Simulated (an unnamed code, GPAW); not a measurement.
# PbI2 (model structure): what the settings do to the optical spectrum, part 2 of 2

How far do the settings move the optical read-outs of PbI2 (model structure)? The cell was made here by substitution or stacking, whether or not such a phase is known. The cell is first relaxed with the unnamed code.

GPAW 26.7.0; DFT, revPBE, plane-wave PAW (GPAW data sets), scalar-relativistic, RPA, optical limit.

So far. Step 3 (Ground state): There is a gap, 2.57 eV on this mesh (points off the mesh can give less), so no carriers' term is needed. Step 6 (Fewer bands): The static polarisability goes from 2.48 to 2.45 Å and the strongest peak goes from 4.19 to 4.20 eV.

## 9. Scissors of 2 eV

A scissors shift moves all empty bands up rigidly, as a cheap stand-in for the quasiparticle correction.

The input, df.py:

```python
from gpaw.response.df import DielectricFunction

df = DielectricFunction('full.gpw', frequencies={'type': 'nonlinear', 'domega0': 0.03, 'omega2': 8},
                        ecut=50,
                        eta=0.15,
                        nbands=66,
                        truncation='2D',
                        eshift=2,
                        txt='df.txt')
for direction in ['x']:
    df.get_polarizability(xc='RPA', direction=direction, filename=f'df_{direction}.csv')
```

Command:

```console
OMP_NUM_THREADS=1 python df.py
```

Numbers of over 12 decimals in the logs are rounded to 6 here.

The log of the run:

```text
Using integrator: PointIntegrator
NonLinearFrequencyDescriptor(from 0.000 to 35.271 eV, 417 points)
Nonperiodic BCs:  [False False  True]
Using integrator: PointIntegrator
NonLinearFrequencyDescriptor(from 0.000 to 35.271 eV, 417 points)
Nonperiodic BCs:  [False False  True]

Calculating chi0 body with:
    Ground state adapter containing:
    Number of spins: 1
    Number of kpoints: 256
    Number of irreducible kpoints: 30
    Number of completely occupied states: 14
    Number of partially occupied states: 14

    Linear response parametrization:
    q_c: [0.0, 0.0, 0.0]
[...]
Calculating chi0 optical extensions with:
    Ground state adapter containing:
    Number of spins: 1
    Number of kpoints: 256
    Number of irreducible kpoints: 30
    Number of completely occupied states: 14
    Number of partially occupied states: 14

    Linear response parametrization:
    Number of frequency points: 417
    Planewave cutoff: 50.0
    Number of bands: 66
    Number of planewaves: 317
    Broadening (eta): 0.15
Integrating chi0 head and wings.

Symmetries of q_c:
    Direct symmetries (Uq -> q): 6
    Indirect symmetries (TUq -> q): 6
In total 12 allowed symmetries.

30 groups of equivalent kpoints. 88.28125% reduction.

Integral kind: spectral function wings
```

Read-outs, printed or worked out from the files:

| Property | Result |
| --- | --- |
| static polarisability along x | 1.784 Å |
| strongest absorbance peak | 6.177 eV |
| peak absorbance | 21.49 % |

The absorbance of the free sheet has structure finer than the step of the table below, so its rows give means over 0.5 eV, whole bins alone (the curve runs from 0 to 15.0 eV). Peaks (eV: height): base run 4.20: 15.6, 8.21: 6.63, 11.87: 8.47; scissors of 2 eV 6.18: 21.5, 10.17: 8.20, 13.86: 10.1.

The runs together. The absorbance of the free sheet by photon energy; means over each step:

```csv
photon energy (eV),base run (%),scissors of 2 eV (%)
0.5,0.00676,0.00205
1.0,0.0282,0.00803
1.5,0.0756,0.0191
2.0,0.182,0.0375
2.5,0.496,0.0674
3.0,2.47,0.118
3.5,8.72,0.208
4.0,14.8,0.394
4.5,14.1,0.917
5.0,11.4,4.05
5.5,3.65,13.0
6.0,1.68,20.7
6.5,2.02,19.4
7.0,2.63,15.6
7.5,4.03,5.06
8.0,6.44,2.30
8.5,6.05,2.67
9.0,5.05,3.41
9.5,5.02,5.09
10.0,5.14,8.03
10.5,5.35,7.49
11.0,4.73,6.23
11.5,5.74,6.14
12.0,6.95,6.24
12.5,4.12,6.45
13.0,3.42,5.69
13.5,2.90,6.74
14.0,2.95,8.41
14.5,3.15,5.00
```

The static polarisability goes from 2.48 to 1.78 Å and the strongest peak goes from 4.19 to 6.18 eV.

## 10. Coarser mesh, 10×10×1

A change of the response mesh tests the sum over the zone.

This step: DFT, revPBE, plane-wave PAW (GPAW data sets), scalar-relativistic, bands at fixed density (GPAW 26.7.0).

The input, nscf.py:

```python
from ase.dft.bandgap import bandgap
from gpaw import GPAW, FermiDirac

calc = GPAW('gs.gpw').fixed_density(kpts={'size': (10, 10, 1), 'gamma': True}, nbands=72, convergence={'bands': 66},
                                    occupations=FermiDirac(0.001), txt='nscf.txt')
print('gap (eV)', bandgap(calc, output=None)[0])
print('direct gap (eV)', bandgap(calc, direct=True, output=None)[0])
print('top band over the Fermi level (eV)', min(calc.get_eigenvalues(kpt=k)[65] for k in range(len(calc.get_ibz_k_points()))) - calc.get_fermi_level())
calc.write('full.gpw', mode='all')
```

Command:

```console
OMP_NUM_THREADS=1 python nscf.py
```

The log of the run:

```text
Diagonalizing LCAO Hamiltonian
Converting LCAO to pw mode
convergence criteria:
- Maximum integral of absolute [eigenst]ate change: 4e-08 eV^2 / valence electron
maximum number of iterations: 150

SCF iterations
|iter     |      energy | eigst |  dens |
|iter:   1||             | +3.66 |       |
|iter:   2||             | +2.27 |       |
|iter:   3||             | +1.42 |       |
[...]
|iter:  27||             | -7.13 |       |
|iter:  28||             | -7.25 |       |
|iter:  29||             | -7.50c|       |
SCF steps: 29
  __  _  _
 | _ |_)|_||  |
 |__||  | ||/\| - 26.7.0

Versions:
  Python: 3.12.14
  ASE:    3.29.0
  Numpy:  2.5.5
  Scipy:  1.18.1
  Libxc:  7.0.0

Input parameters:
  mode=PW(ecut=450.000000),
  convergence={'bands': 66},
  gpts=array([24, 24, 96]),
  kpts=MonkhorstPack(size=(10, 10, 1), gamma=True),
  maxiter=150,
  nbands=72,
  occupations=Occupations(name='fermi-dirac', width=0.001, fixmagmom=False),
  parallel={},
  xc=XC(name='revPBE')

--- standard output ---
gap (eV) 2.575352
direct gap (eV) 2.898073
top band over the Fermi level (eV) 16.392588
```

Read-outs, printed or worked out from the files:

- gap on the k-mesh: 2.575 eV
- direct gap on the mesh: 2.898 eV

## 11. Dielectric function on the coarser mesh, 10×10×1

This step: DFT, revPBE, plane-wave PAW (GPAW data sets), scalar-relativistic, RPA, optical limit (GPAW 26.7.0).

df.py: that of step 9 with these lines changed.

```diff
@@ -7,3 +7,2 @@
                         truncation='2D',
-                        eshift=2,
                         txt='df.txt')
```

Command:

```console
OMP_NUM_THREADS=1 python df.py
```

The log of the run:

```text
Using integrator: PointIntegrator
NonLinearFrequencyDescriptor(from 0.000 to 35.271 eV, 417 points)
Nonperiodic BCs:  [False False  True]
Using integrator: PointIntegrator
NonLinearFrequencyDescriptor(from 0.000 to 35.271 eV, 417 points)
Nonperiodic BCs:  [False False  True]

Calculating chi0 body with:
    Ground state adapter containing:
    Number of spins: 1
    Number of kpoints: 100
    Number of irreducible kpoints: 14
    Number of completely occupied states: 14
    Number of partially occupied states: 14

    Linear response parametrization:
    q_c: [0.0, 0.0, 0.0]
[...]
Calculating chi0 optical extensions with:
    Ground state adapter containing:
    Number of spins: 1
    Number of kpoints: 100
    Number of irreducible kpoints: 14
    Number of completely occupied states: 14
    Number of partially occupied states: 14

    Linear response parametrization:
    Number of frequency points: 417
    Planewave cutoff: 50.0
    Number of bands: 66
    Number of planewaves: 317
    Broadening (eta): 0.15
Integrating chi0 head and wings.

Symmetries of q_c:
    Direct symmetries (Uq -> q): 6
    Indirect symmetries (TUq -> q): 6
In total 12 allowed symmetries.

14 groups of equivalent kpoints. 86.0% reduction.

Integral kind: spectral function wings
```

Read-outs, printed or worked out from the files:

* static polarisability along x: 2.475 Å

The sum runs over mesh points 0.15 Å⁻¹ apart with no interpolation, so peaks are partly noise of the mesh and static values carry its error.

The absorbance of the free sheet has structure finer than the step of the table below, so its rows give means over 0.5 eV, whole bins alone (the curve runs from 0 to 15.0 eV). Peaks (eV: height): base run 4.20: 15.6, 8.21: 6.63, 11.87: 8.47; dielectric function on the coarser mesh, 10×10×1 4.16: 16.3, 7.97: 6.94, 11.79: 8.36.

The runs together. The absorbance of the free sheet by photon energy; means over each step:

```csv
photon energy (eV),base run (%),"dielectric function on the coarser mesh, 10×10×1 (%)"
0.5,0.00676,0.00676
1.0,0.0282,0.0282
1.5,0.0756,0.0756
2.0,0.182,0.183
2.5,0.496,0.500
3.0,2.47,2.48
3.5,8.72,8.69
4.0,14.8,15.0
4.5,14.1,14.0
5.0,11.4,11.5
5.5,3.65,3.64
6.0,1.68,1.69
6.5,2.02,2.01
7.0,2.63,2.59
7.5,4.03,4.07
8.0,6.44,6.46
8.5,6.05,5.99
9.0,5.05,5.11
9.5,5.02,5.01
10.0,5.14,5.09
10.5,5.35,5.33
11.0,4.73,4.72
11.5,5.74,5.88
12.0,6.95,6.85
12.5,4.12,4.17
13.0,3.42,3.37
13.5,2.90,2.93
14.0,2.95,2.92
14.5,3.15,3.20
```

The static polarisability stays at 2.48 Å.

## 12. The ladder

Missteps, static runs and runs along another axis are left out of this table.

The runs compared:

```csv
no.,run,static polarisability along x (Å)
1,"dielectric function, RPA",2.475
2,fewer bands,2.455
3,scissors of 2 eV,1.784
4,"dielectric function on the coarser mesh, 10×10×1 (k not converged)",2.475
```

## 13. What came out

| Property | Result |
| --- | --- |
| static polarisability along x | 2.48 Å |
| strongest absorbance peak | 4.19 eV |
| peak absorbance | 15.6 % |

In words: The static polarisability, missteps apart, moves most in “scissors of 2 eV” (-28 %). It changes by under 1 % in “fewer bands” and “dielectric function on the coarser mesh, 10×10×1”. In the base run the highest peak of the absorbance is 15.6 % of normally incident light, at 4.19 eV (E ∥ x, up to 15 eV). Across the runs of step 12 the static polarisability along x runs from 1.78 Å (scissors of 2 eV) to 2.48 Å (dielectric function, RPA). Excitons and phonon-assisted transitions are missing; revPBE gaps are as a rule too small, which pulls the onset down and the polarisability up, while the missing spin-orbit coupling works the other way with such heavy atoms. Spin-orbit coupling is left out although heavy atoms are present. The sum runs over mesh points, so small or evenly spaced maxima can still be ripples of the mesh. GPAW gives the polarisability directly, with the Coulomb interaction cut off across the sheet. The mesh misses the corner K of the hexagonal zone, so gaps read from it can be too wide where band edges lie there.

[Machine, clock and banner lines and Python warnings are left out of the logs.]

[Logs are printed without paths, hosts, clocks, repeated set-up lines and the standing remarks that a program may print on its own settings, such as how far it seeks lower states.]

[Hosts, paths, dates, database ids (printed as entryN), source tags and the programs' standing remarks are cut or masked in the printed files.]
